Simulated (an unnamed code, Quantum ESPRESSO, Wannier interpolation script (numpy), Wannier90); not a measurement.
# GaFe3: intrinsic Hall effects, part 2 of 4

Aim: the intrinsic anomalous Hall and Nernst conductivities of GaFe3, and how far they are converged.

Quantum ESPRESSO and Wannier90; PBE, plane waves, spinors with spin–orbit coupling; Wannier interpolation.

So far. Step 2 (The state with spin–orbit coupling): The run ends ferromagnetic, in the typed pattern.

### Step 7. Check of the interpolation

Level of this step: PBE plane-wave DFT on spinors with spin-orbit coupling, PseudoDojo norm-conserving fully relativistic potentials; Wannier interpolation (Wannier90).

Before any sum the model is held against the path.

w.win reads:

```
(the same file with)
geninterp = true
```

On the command line:

```console
OMP_NUM_THREADS=1 postw90.x w > geninterp.out
```

The program printed:

```text
[excerpt: banners, tables of k-points and intermediate centres left out]
                                    SYSTEM
                                    ------
                              Lattice Vectors (Ang)
                    a_1     0.000000   2.891594   2.891594
                    a_2     2.891594   0.000000   2.891594
                    a_3     2.891594   2.891594   0.000000
                   Unit Cell Volume:      48.35506  (Ang^3)
                        Reciprocal-Space Vectors (Ang^-1)
                    b_1    -1.086457   1.086457   1.086457
                    b_2     1.086457  -1.086457   1.086457
                    b_3     1.086457   1.086457  -1.086457
 *----------------------------------------------------------------------------*
 |   Site       Fractional Coordinate          Cartesian Coordinate (Ang)     |
 +----------------------------------------------------------------------------+
 | ga   1   0.00000   0.00000   0.00000   |    0.00000   0.00000   0.00000    |
 | fe   1   0.50000   0.50000   0.50000   |    2.89159   2.89159   2.89159    |
 | fe   2   0.75000   0.75000   0.75000   |    4.33739   4.33739   4.33739    |
 | fe   3   0.25000   0.25000   0.25000   |    1.44580   1.44580   1.44580    |
 *----------------------------------------------------------------------------*
 *-------------------------------- POSTW90 -----------------------------------*
 |  Number of Wannier Functions               :                62             |
 |  Number of electrons per state             :                 1             |
 |  Scissor shift applied to conduction bands :             0.000             |
 |  Number of valence bands                   :       not defined             |
 |  Fermi energy (eV)                         :             0.000             |
[... cut ...]
 |  Global interpolation k-points defined     :                 F             |
 *----------------------------------------------------------------------------*
 *----------------------------------------------------------------------------*
 *------------------------Generic Band Interpolation--------------------------*
 |  Compute Properties at given k-points      :                 T             |
 |  Calculate band gradients                  :                 F             |
 |  Write data into a single file             :                 T             |
 *----------------------------------------------------------------------------*
 *---------------------------------- K-MESH ----------------------------------*
 +----------------------------------------------------------------------------+
 |                    Distance to Nearest-Neighbour Shells                    |
 |                    ------------------------------------                    |
 |          Shell             Distance (Ang^-1)          Multiplicity         |
 |          -----             -----------------          ------------         |
 +----------------------------------------------------------------------------+
 | The b-vectors are chosen automatically                                     |
 | The following shells are used:                       1                     |
 +----------------------------------------------------------------------------+
 |                        Shell   # Nearest-Neighbours                        |
 |                        -----   --------------------                        |
 |                          1               8                                 |
 +----------------------------------------------------------------------------+
 | Completeness relation is fully satisfied [Eq. (B1), PRB 56, 12847 (1997)]  |
 +----------------------------------------------------------------------------+
 |                  b_k Vectors (Ang^-1) and Weights (Ang^2)                  |
 |                  ----------------------------------------                  |
 |            No.         b_k(x)      b_k(y)      b_k(z)        w_b           |
 |            ---        --------------------------------     --------        |
 +----------------------------------------------------------------------------+
 |                           b_k Directions (Ang^-1)                          |
 |                           -----------------------                          |
 |            No.           x           y           z                         |
 |            ---        --------------------------------                     |
 +----------------------------------------------------------------------------+
 Reading restart information from file w.chk :
 written on   at 19:46:27 ... done
 *---------------------------------------------------------------------------*
 |                      Generic Band Interpolation routines                  |
 *---------------------------------------------------------------------------*
 |                                All done.                                  |
 *---------------------------------------------------------------------------*
 *===========================================================================*
 *===========================================================================*
 All done: postw90 exiting
```

Wannier model against the run's bands. Electronic bands along the path, in eV, zero at the Fermi level; # counts the bands kept:

| point | #22 | #23 | #24 | #25 | #26 | #27 | #28 | #29 |
| --- | --- | --- | --- | --- | --- | --- | --- | --- |
| Γ | -0.99 | -0.99 | 1.08 | 1.11 | 1.14 | 1.62 | 1.62 | 1.76 |
| halfway | -1.01 | -0.94 | 0.28 | 0.31 | 0.70 | 1.30 | 1.54 | 1.59 |
| X | -1.03 | -1.00 | -0.70 | -0.70 | -0.37 | -0.07 | -0.05 | 0.58 |
| halfway | -0.81 | -0.71 | -0.70 | -0.47 | -0.35 | -0.18 | -0.10 | 0.75 |
| U | -0.74 | -0.71 | -0.52 | -0.42 | -0.21 | -0.11 | 0.36 | 0.46 |
| halfway | -0.92 | -0.61 | -0.36 | -0.31 | -0.25 | 0.06 | 0.14 | 0.42 |
| K | -0.74 | -0.71 | -0.52 | -0.42 | -0.21 | -0.11 | 0.39 | 0.46 |
| halfway | -0.96 | -0.75 | 0.06 | 0.41 | 0.50 | 1.38 | 1.49 | 1.51 |
| Γ | -0.99 | -0.99 | 1.08 | 1.11 | 1.14 | 1.62 | 1.62 | 1.76 |
| halfway | -0.92 | -0.91 | 0.34 | 0.59 | 0.60 | 1.37 | 1.54 | 1.57 |
| L | -0.96 | -0.92 | -0.59 | -0.08 | 0.04 | 0.08 | 1.32 | 1.33 |

The same for DFT:

| point | #22 | #23 | #24 | #25 | #26 | #27 | #28 | #29 |
| --- | --- | --- | --- | --- | --- | --- | --- | --- |
| Γ | -0.99 | -0.99 | 1.08 | 1.11 | 1.14 | 1.62 | 1.62 | 1.76 |
| X | -1.03 | -1.00 | -0.70 | -0.70 | -0.37 | -0.07 | -0.05 | 0.58 |
| U | -0.75 | -0.70 | -0.52 | -0.41 | -0.23 | -0.11 | 0.45 | 0.49 |
| K | -0.75 | -0.70 | -0.52 | -0.41 | -0.23 | -0.11 | 0.45 | 0.49 |
| Γ | -0.99 | -0.99 | 1.08 | 1.11 | 1.14 | 1.62 | 1.62 | 1.76 |
| L | -0.96 | -0.92 | -0.59 | -0.08 | 0.04 | 0.08 | 1.32 | 1.33 |

Numbers from this step:

```
miss along the path near the Fermi energy, r.m.s.  : 0.0112 eV
miss along the path near the Fermi energy, largest : 0.1259 eV
```

### Step 8. Hall conductivity by postw90

postw90 sums the same curvature point by point at zero temperature, here on a coarse mesh as a check of size and sign.

w.win reads:

```
(the same file with)
berry = true
berry_task = ahc
berry_kmesh = 20 20 20
berry_curv_adpt_kmesh = 5
berry_curv_adpt_kmesh_thresh = 50
fermi_energy_min = 16.6816
fermi_energy_max = 18.6816
fermi_energy_step = 0.1
```

On the command line:

```console
OMP_NUM_THREADS=1 mpirun -n 8 postw90.x w > ahc.out
```

The program printed:

```text
[excerpt: banners, tables of k-points and intermediate centres left out]
                                    SYSTEM
                                    ------
                              Lattice Vectors (Ang)
                    a_1     0.000000   2.891594   2.891594
                    a_2     2.891594   0.000000   2.891594
                    a_3     2.891594   2.891594   0.000000
                   Unit Cell Volume:      48.35506  (Ang^3)
                        Reciprocal-Space Vectors (Ang^-1)
                    b_1    -1.086457   1.086457   1.086457
                    b_2     1.086457  -1.086457   1.086457
                    b_3     1.086457   1.086457  -1.086457
 *----------------------------------------------------------------------------*
 |   Site       Fractional Coordinate          Cartesian Coordinate (Ang)     |
 +----------------------------------------------------------------------------+
 | ga   1   0.00000   0.00000   0.00000   |    0.00000   0.00000   0.00000    |
 | fe   1   0.50000   0.50000   0.50000   |    2.89159   2.89159   2.89159    |
 | fe   2   0.75000   0.75000   0.75000   |    4.33739   4.33739   4.33739    |
 | fe   3   0.25000   0.25000   0.25000   |    1.44580   1.44580   1.44580    |
 *----------------------------------------------------------------------------*
 *-------------------------------- POSTW90 -----------------------------------*
 |  Number of Wannier Functions               :                62             |
 |  Number of electrons per state             :                 1             |
 |  Scissor shift applied to conduction bands :             0.000             |
 |  Number of valence bands                   :       not defined             |
 |  Fermi energy     :      21 steps from   16.682 to   18.682 eV             |
[... cut ...]
 ==========  -500.2937  -500.2937  -512.4169
 Fermi energy (ev):   17.6816
  Points triggering refinement:  122( 1.52%)
 AHC (S/cm)       x          y          z
 ==========  -490.5067  -490.5067  -490.0482
 Fermi energy (ev):   17.7816
  Points triggering refinement:   64( 0.80%)
 AHC (S/cm)       x          y          z
 ==========  -269.5708  -269.5708  -240.2343
 Fermi energy (ev):   17.8816
  Points triggering refinement:   12( 0.15%)
 AHC (S/cm)       x          y          z
 ==========  -163.4734  -163.4734  -174.6270
 Fermi energy (ev):   17.9816
  Points triggering refinement:   32( 0.40%)
 AHC (S/cm)       x          y          z
 ==========  -146.2864  -146.2864  -140.9175
 Fermi energy (ev):   18.0816
  Points triggering refinement:  130( 1.62%)
 AHC (S/cm)       x          y          z
 ==========   -95.9620   -95.9620  -109.1818
 Fermi energy (ev):   18.1816
  Points triggering refinement:    2( 0.03%)
 AHC (S/cm)       x          y          z
 ==========   -50.5894   -50.5894   -56.4972
 Fermi energy (ev):   18.2816
  Points triggering refinement:   26( 0.33%)
 AHC (S/cm)       x          y          z
 ==========   -26.2150   -26.2150    -3.2551
 Fermi energy (ev):   18.3816
  Points triggering refinement:   24( 0.30%)
 AHC (S/cm)       x          y          z
 ==========    -2.7714    -2.7714    -4.5657
 Fermi energy (ev):   18.4816
  Points triggering refinement:    0( 0.00%)
 AHC (S/cm)       x          y          z
 ==========   -29.9293   -29.9293   -27.6001
 Fermi energy (ev):   18.5816
  Points triggering refinement:   10( 0.12%)
 AHC (S/cm)       x          y          z
 ==========   -13.5312   -13.5312   -23.9279
 Fermi energy (ev):   18.6816
  Points triggering refinement:   32( 0.40%)
 AHC (S/cm)       x          y          z
 ==========   -16.2147   -16.2147   -17.7433
 *===========================================================================*
 *===========================================================================*
 All done: postw90 exiting
```

T = 0 K, mesh [20, 20, 20]. The anomalous Hall conductivity by shift of the Fermi energy, zero at the Fermi energy typed for the model:

| shift of the Fermi energy (eV) | yz = zx (S/cm) | xy (S/cm) |
| --- | --- | --- |
| -1.000 | -86.2 | -132 |
| -0.900 | -97.8 | -105 |
| -0.800 | -570 | -555 |
| -0.700 | -790 | -806 |
| -0.600 | -294 | -304 |
| -0.500 | -269 | -278 |
| -0.400 | -395 | -388 |
| -0.300 | -214 | -210 |
| -0.200 | -20.2 | -66.2 |
| -0.100 | -500 | -512 |
| 0.000 | -490 | -490 |
| 0.100 | -270 | -240 |
| 0.200 | -164 | -175 |
| 0.300 | -146 | -141 |
| 0.400 | -96 | -109 |
| 0.500 | -50.6 | -56.5 |
| 0.600 | -26.2 | -3.3 |
| 0.700 | -2.8 | -4.6 |
| 0.800 | -29.9 | -27.6 |
| 0.900 | -13.5 | -23.9 |
| 1.000 | -16.2 | -17.7 |

The scan is centred on the Fermi energy typed for the model. At zero temperature and on this coarse mesh it is a rough check: at zero shift it gives (-490, -490, -490) S/cm, and the dense sum at 300 K, made further on, gives (-582, -582, -582) at a Fermi energy moved by -35 meV.

[end of part 2 of 4]

[Logs and program files are shortened in this print: banners, set-up blocks, solver, clock and traceback lines can be left out without a mark of their own.]

[Logs are printed without paths, hosts, clocks, repeated set-up lines and the standing remarks that a program may print on its own settings, such as how far it seeks lower states.]

[Hosts, paths, dates, database ids (printed as entryN), source tags and the programs' standing remarks are cut or masked in the printed files.]

[Where a cell is said to come from a database of computed structures, the database is the Materials Project.]

[Lattice constants of own cells that a recipe calls measured were typed without a cited source.]

[This study's Quantum ESPRESSO runs used version 7.5.]
